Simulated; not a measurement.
## Cost against accuracy in the optics of MgO (Periclase)

Settings are changed, step by step, from a base run on MgO (Periclase). The cell comes from an older database entry, whose edges can differ from later determinations, mostly by under a per cent.

Main program and level: unnamed code; DFT, PBE, plane-wave PAW, default files, scalar-relativistic, independent-particle optical response without local fields.

Most raw output is cut from this account.

The database entry behind the starting cell differs from later determinations by our own check (about 0.1 % long), so it need not match the best structure at ambient conditions.

## (1) The structure

The structure is cubic, space group Fm-3m (No. 225). Conventional cell: a = 4.217 Å, b = 4.217 Å, c = 4.217 Å, α = 90.00°, β = 90.00°, γ = 90.00°. Nearest to Mg lie 6 O at 2.11 Å. Nearest to O lie 6 Mg at 2.11 Å. Farther neighbours and most contacts between anions are not listed.

## (2) Spectrum

With the density converged, the vertical transitions are summed over the zone.

The input, input.yaml:

```yaml
crystal:
  lattice:
    - [0.0, 2.1085, 2.1085]
    - [2.1085, 0.0, 2.1085]
    - [2.1085, 2.1085, 0.0]
  atoms:
    - { symbol: Mg, position: [0.0, 0.0, 0.0] }
    - { symbol: O, position: [0.5, 0.5, 0.5] }
kpoints:
  mp_grid: { grid: [10, 10, 10] }
scf:
  occupations: { method: fixed }
hamiltonian:
  xc: pbe
  pseudopotentials: { kind: paw }
output:
  optics:
    e_range: [0, 14]
    de: 0.05
    sigma: 0.1
    nscf_kmesh: { grid: [10, 10, 10] }
    bands: { spectra_wanted_up_to: 14 }
```

The run is started by

```console
> dft run input.yaml --threads 4 --pin off --max-ram 8192MiB --backend cpu --events-out ev --progress --plain --runs-dir out
```

It took 2.2 s on 4 threads of Intel Xeon Platinum 8488C (Sapphire Rapids), shared host; peak memory 0.6 GiB.

Numbers from this step:

```
electronic dielectric constant ε∞, mean over x, y and z (by symmetry where fewer were run) : 3.262
absorption onset, first axis (α over 10⁴ cm⁻¹, or the direct gap if that lies higher)      : 4.709 eV
main peak of Im epsilon, first axis                                                        : 10.99 eV
least direct gap on the mesh                                                               : 4.709 eV
bands summed                                                                               : 16
spectra valid up to                                                                        : 23.92 eV
program's estimate of the k-sum error in Im epsilon                                        : 0.07 %
electrons in the f-sum                                                                     : 6.049
```

Im ε, any direction against photon energy; read off at these points:

photon energy (eV), Im ε, any direction and a bar:
```
     4.50       0.00 
     5.00       0.51 ###
     5.50       0.79 ####
     6.00       0.96 #####
     6.50       1.10 ######
     7.00       1.25 ######
     7.50       1.44 #######
     8.00       1.80 #########
     8.50       3.16 ################
     8.65       3.73 ###################
     9.00       3.42 #################
     9.50       3.03 ###############
    10.00       2.78 ##############
    10.50       3.15 ################
    11.00       5.97 ##############################
    11.50       4.30 ######################
    12.00       3.24 ################
    12.50       2.87 ##############
    13.00       2.90 ###############
    13.50       1.84 #########
    14.00       2.70 ##############
```

## (3) Scissors of 0.4 eV

A scissors shift moves all empty bands up rigidly, as a cheap stand-in for the quasiparticle correction.

input.yaml: that of step 2 with these lines changed.

```diff
@@ -20,2 +20,3 @@
     sigma: 0.1
+    scissors: 0.4
     nscf_kmesh: { grid: [10, 10, 10] }
```

Run time: 2.2 s. Hardware: 4 threads; peak memory 0.59 GiB; 7.1 s of CPU time.

Numbers from this step:

* electronic dielectric constant ε∞, mean over x, y and z (by symmetry where fewer were run): 3.185
* absorption onset, first axis (α over 10⁴ cm⁻¹, or the direct gap if that lies higher): 5.109 eV
* main peak of Im epsilon, first axis: 11.39 eV
* least direct gap on the mesh: 5.109 eV
* spectra valid up to: 24.32 eV

The runs together. The Im ε by photon energy; read off at these points:

```csv
photon energy (eV),base run,scissors of 0.4 eV
4.50,1.9e-4,0
5.00,0.512,0.00942
5.50,0.788,0.585
6.00,0.956,0.826
6.50,1.10,0.986
7.00,1.25,1.13
7.50,1.44,1.28
8.00,1.80,1.50
8.50,3.16,1.91
8.65,3.73,2.15
9.00,3.42,3.67
9.50,3.03,3.33
10.00,2.78,2.97
10.50,3.15,2.75
11.00,5.97,3.73
11.40,4.86,5.97
11.50,4.30,5.89
12.00,3.24,3.93
12.50,2.87,3.16
13.00,2.90,2.82
13.50,1.84,2.79
14.00,2.70,1.95
```

ε∞ goes from 3.26 to 3.18, the least direct gap goes from 4.71 to 5.11 eV, the onset goes from 4.71 to 5.11 eV and the main peak goes from 11.0 to 11.4 eV, at about the same cost.

## (4) Scissors of 0.8 eV

input.yaml: that of step 3 with these lines changed.

```diff
@@ -20,3 +20,3 @@
     sigma: 0.1
-    scissors: 0.4
+    scissors: 0.8
     nscf_kmesh: { grid: [10, 10, 10] }
```

It took 2.2 s on 4 threads; peak memory 0.6 GiB.

Read-outs, printed or worked out from the files:

* electronic dielectric constant ε∞, mean over x, y and z (by symmetry where fewer were run): 3.113
* absorption onset, first axis (α over 10⁴ cm⁻¹, or the direct gap if that lies higher): 5.509 eV
* main peak of Im epsilon, first axis: 11.79 eV
* least direct gap on the mesh: 5.509 eV
* spectra valid up to: 24.72 eV

The runs together. The Im ε by photon energy; read off at these points:

```csv
photon energy (eV),base run,scissors of 0.8 eV
4.50,1.9e-4,0
5.00,0.512,0
5.50,0.788,0.0941
6.00,0.956,0.646
6.50,1.10,0.862
7.00,1.25,1.01
7.50,1.44,1.15
8.00,1.80,1.32
8.50,3.16,1.56
8.65,3.73,1.66
9.00,3.42,2.06
9.50,3.03,3.71
10.00,2.78,3.25
10.50,3.15,2.91
11.00,5.97,2.73
11.50,4.30,4.35
11.80,3.49,5.97
12.00,3.24,5.80
12.50,2.87,3.68
13.00,2.90,3.10
13.50,1.84,2.81
14.00,2.70,2.41
```

ε∞ goes from 3.26 to 3.11, the least direct gap goes from 4.71 to 5.51 eV, the onset goes from 4.71 to 5.51 eV and the main peak goes from 11.0 to 11.8 eV, at about the same cost.

## (5) Scissors of 1.2 eV

The gap is opened by hand; the transitions move up and the static response falls.

input.yaml: that of step 4 with these lines changed.

```diff
@@ -20,3 +20,3 @@
     sigma: 0.1
-    scissors: 0.8
+    scissors: 1.2
     nscf_kmesh: { grid: [10, 10, 10] }
```

Wall time 2.1 s (4 threads); peak memory 0.61 GiB.

This step gave:

```
electronic dielectric constant ε∞, mean over x, y and z (by symmetry where fewer were run) : 3.048
absorption onset, first axis (α over 10⁴ cm⁻¹, or the direct gap if that lies higher)      : 5.909 eV
main peak of Im epsilon, first axis                                                        : 12.19 eV
least direct gap on the mesh                                                               : 5.909 eV
bands summed                                                                               : 15
spectra valid up to                                                                        : 21.97 eV
electrons in the f-sum                                                                     : 5.629
```

The runs together. The Im ε by photon energy; read off at these points:

```csv
photon energy (eV),base run,scissors of 1.2 eV
4.50,1.9e-4,0
5.00,0.512,0
5.50,0.788,0
6.00,0.956,0.274
6.50,1.10,0.699
7.00,1.25,0.894
7.50,1.44,1.04
8.00,1.80,1.18
8.50,3.16,1.36
8.65,3.73,1.42
9.00,3.42,1.62
9.50,3.03,2.26
10.00,2.78,3.61
10.50,3.15,3.17
11.00,5.97,2.86
11.50,4.30,2.73
12.00,3.24,5.15
12.20,3.10,5.97
12.50,2.87,5.53
13.00,2.90,3.49
13.50,1.84,3.02
14.00,2.70,2.87
```

ε∞ goes from 3.26 to 3.05, the least direct gap goes from 4.71 to 5.91 eV, the onset goes from 4.71 to 5.91 eV and the main peak goes from 11.0 to 12.2 eV, at about the same cost.

## (6) Scissors of 1.6 eV

input.yaml: that of step 5 with these lines changed.

```diff
@@ -20,3 +20,3 @@
     sigma: 0.1
-    scissors: 1.2
+    scissors: 1.6
     nscf_kmesh: { grid: [10, 10, 10] }
```

Run time: 2.4 s. Hardware: 4 threads; peak memory 0.62 GiB; 7.4 s of CPU time.

Numbers from this step:

```
electronic dielectric constant ε∞, mean over x, y and z (by symmetry where fewer were run) : 2.986
absorption onset, first axis (α over 10⁴ cm⁻¹, or the direct gap if that lies higher)      : 6.309 eV
main peak of Im epsilon, first axis                                                        : 12.59 eV
least direct gap on the mesh                                                               : 6.309 eV
spectra valid up to                                                                        : 22.37 eV
```

The runs together. Table of Im ε by photon energy; read off at these points:

```csv
photon energy (eV),base run,scissors of 1.6 eV
4.50,1.9e-4,0
5.00,0.512,0
5.50,0.788,0
6.00,0.956,0
6.50,1.10,0.417
7.00,1.25,0.746
7.50,1.44,0.926
8.00,1.80,1.07
8.50,3.16,1.21
8.65,3.73,1.26
9.00,3.42,1.40
9.50,3.03,1.70
10.00,2.78,2.58
10.50,3.15,3.51
11.00,5.97,3.10
11.50,4.30,2.82
12.00,3.24,2.80
12.50,2.87,5.83
12.60,2.82,5.97
13.00,2.90,4.86
13.50,1.84,3.35
14.00,2.70,2.94
```

ε∞ goes from 3.26 to 2.99, the least direct gap goes from 4.71 to 6.31 eV, the onset goes from 4.71 to 6.31 eV and the main peak goes from 11.0 to 12.6 eV, at about the same cost.

## (7) Scissors of 2 eV

input.yaml: that of step 6 with these lines changed.

```diff
@@ -20,3 +20,3 @@
     sigma: 0.1
-    scissors: 1.6
+    scissors: 2.0
     nscf_kmesh: { grid: [10, 10, 10] }
```

Wall time 2.1 s (4 threads); peak memory 0.61 GiB.

Read-outs, printed or worked out from the files:

* electronic dielectric constant ε∞, mean over x, y and z (by symmetry where fewer were run): 2.928
* absorption onset, first axis (α over 10⁴ cm⁻¹, or the direct gap if that lies higher): 6.709 eV
* main peak of Im epsilon, first axis: 12.99 eV
* least direct gap on the mesh: 6.709 eV
* spectra valid up to: 22.77 eV

The runs together. Table of Im ε by photon energy; read off at these points:

```csv
photon energy (eV),base run,scissors of 2 eV
4.50,1.9e-4,0
5.00,0.512,0
5.50,0.788,0
6.00,0.956,0
6.50,1.10,1.9e-4
7.00,1.25,0.512
7.50,1.44,0.788
8.00,1.80,0.956
8.50,3.16,1.10
8.65,3.73,1.14
9.00,3.42,1.25
9.50,3.03,1.44
10.00,2.78,1.80
10.50,3.15,3.16
11.00,5.97,3.42
11.50,4.30,3.03
12.00,3.24,2.78
12.50,2.87,3.15
13.00,2.90,5.97
13.50,1.84,4.30
14.00,2.70,3.24
```

ε∞ goes from 3.26 to 2.93, the least direct gap goes from 4.71 to 6.71 eV, the onset goes from 4.71 to 6.71 eV and the main peak goes from 11.0 to 13.0 eV, at about the same cost.

## (8) The ladder

Times are for 4 threads of Intel Xeon Platinum 8488C (Sapphire Rapids), shared host. The runs compared:

```csv
no.,run,"absorption onset, first axis (α over 10⁴ cm⁻¹, or the direct gap if that lies higher) (eV)","electronic dielectric constant ε∞, mean over x, y and z (by symmetry where fewer were run)","main peak of Im epsilon, first axis (eV)",time,memory (GiB)
1,spectrum,4.709,3.262,10.99,2.2 s,0.60
2,scissors of 0.4 eV,5.109,3.185,11.39,2.2 s,0.59
3,scissors of 0.8 eV,5.509,3.113,11.79,2.2 s,0.60
4,scissors of 1.2 eV,5.909,3.048,12.19,2.1 s,0.61
5,scissors of 1.6 eV,6.309,2.986,12.59,2.4 s,0.62
6,scissors of 2 eV,6.709,2.928,12.99,2.1 s,0.61
```

## (9) Summary of results

| Property | Result |
| --- | --- |
| electronic dielectric constant ε∞, mean over x, y and z (by symmetry where fewer were run) (independent particles) | 3.26 |
| absorption onset, first axis (α over 10⁴ cm⁻¹, or the direct gap if that lies higher) | 4.71 eV |
| main peak of Im epsilon, first axis | 11.0 eV |

ε∞ moves most in “scissors of 2 eV” (-10 %), “scissors of 1.6 eV” (-8 %) and “scissors of 1.2 eV” (-7 %). Absorption passes 10⁴ cm⁻¹ from the direct gap on, 4.71 eV, in the ultraviolet, so the visible is passed. Across the runs of step 8 the absorption onset, first axis (α over 10⁴ cm⁻¹, or the direct gap if that lies higher) runs from 4.71 eV (spectrum) to 6.71 eV (scissors of 2 eV). Excitons and phonon-assisted transitions are missing, and so are local fields; PBE gaps are as a rule too small, which pulls the onset down and ε∞ up. In the base run ε includes the program's bounded estimate of what the bands above those summed add.

[Logs are printed without paths, hosts, clocks, repeated set-up lines and the standing remarks that a program may print on its own settings, such as how far it seeks lower states.]

[Hosts, paths, dates, database ids (printed as entryN), source tags and the programs' standing remarks are cut or masked in the printed files.]
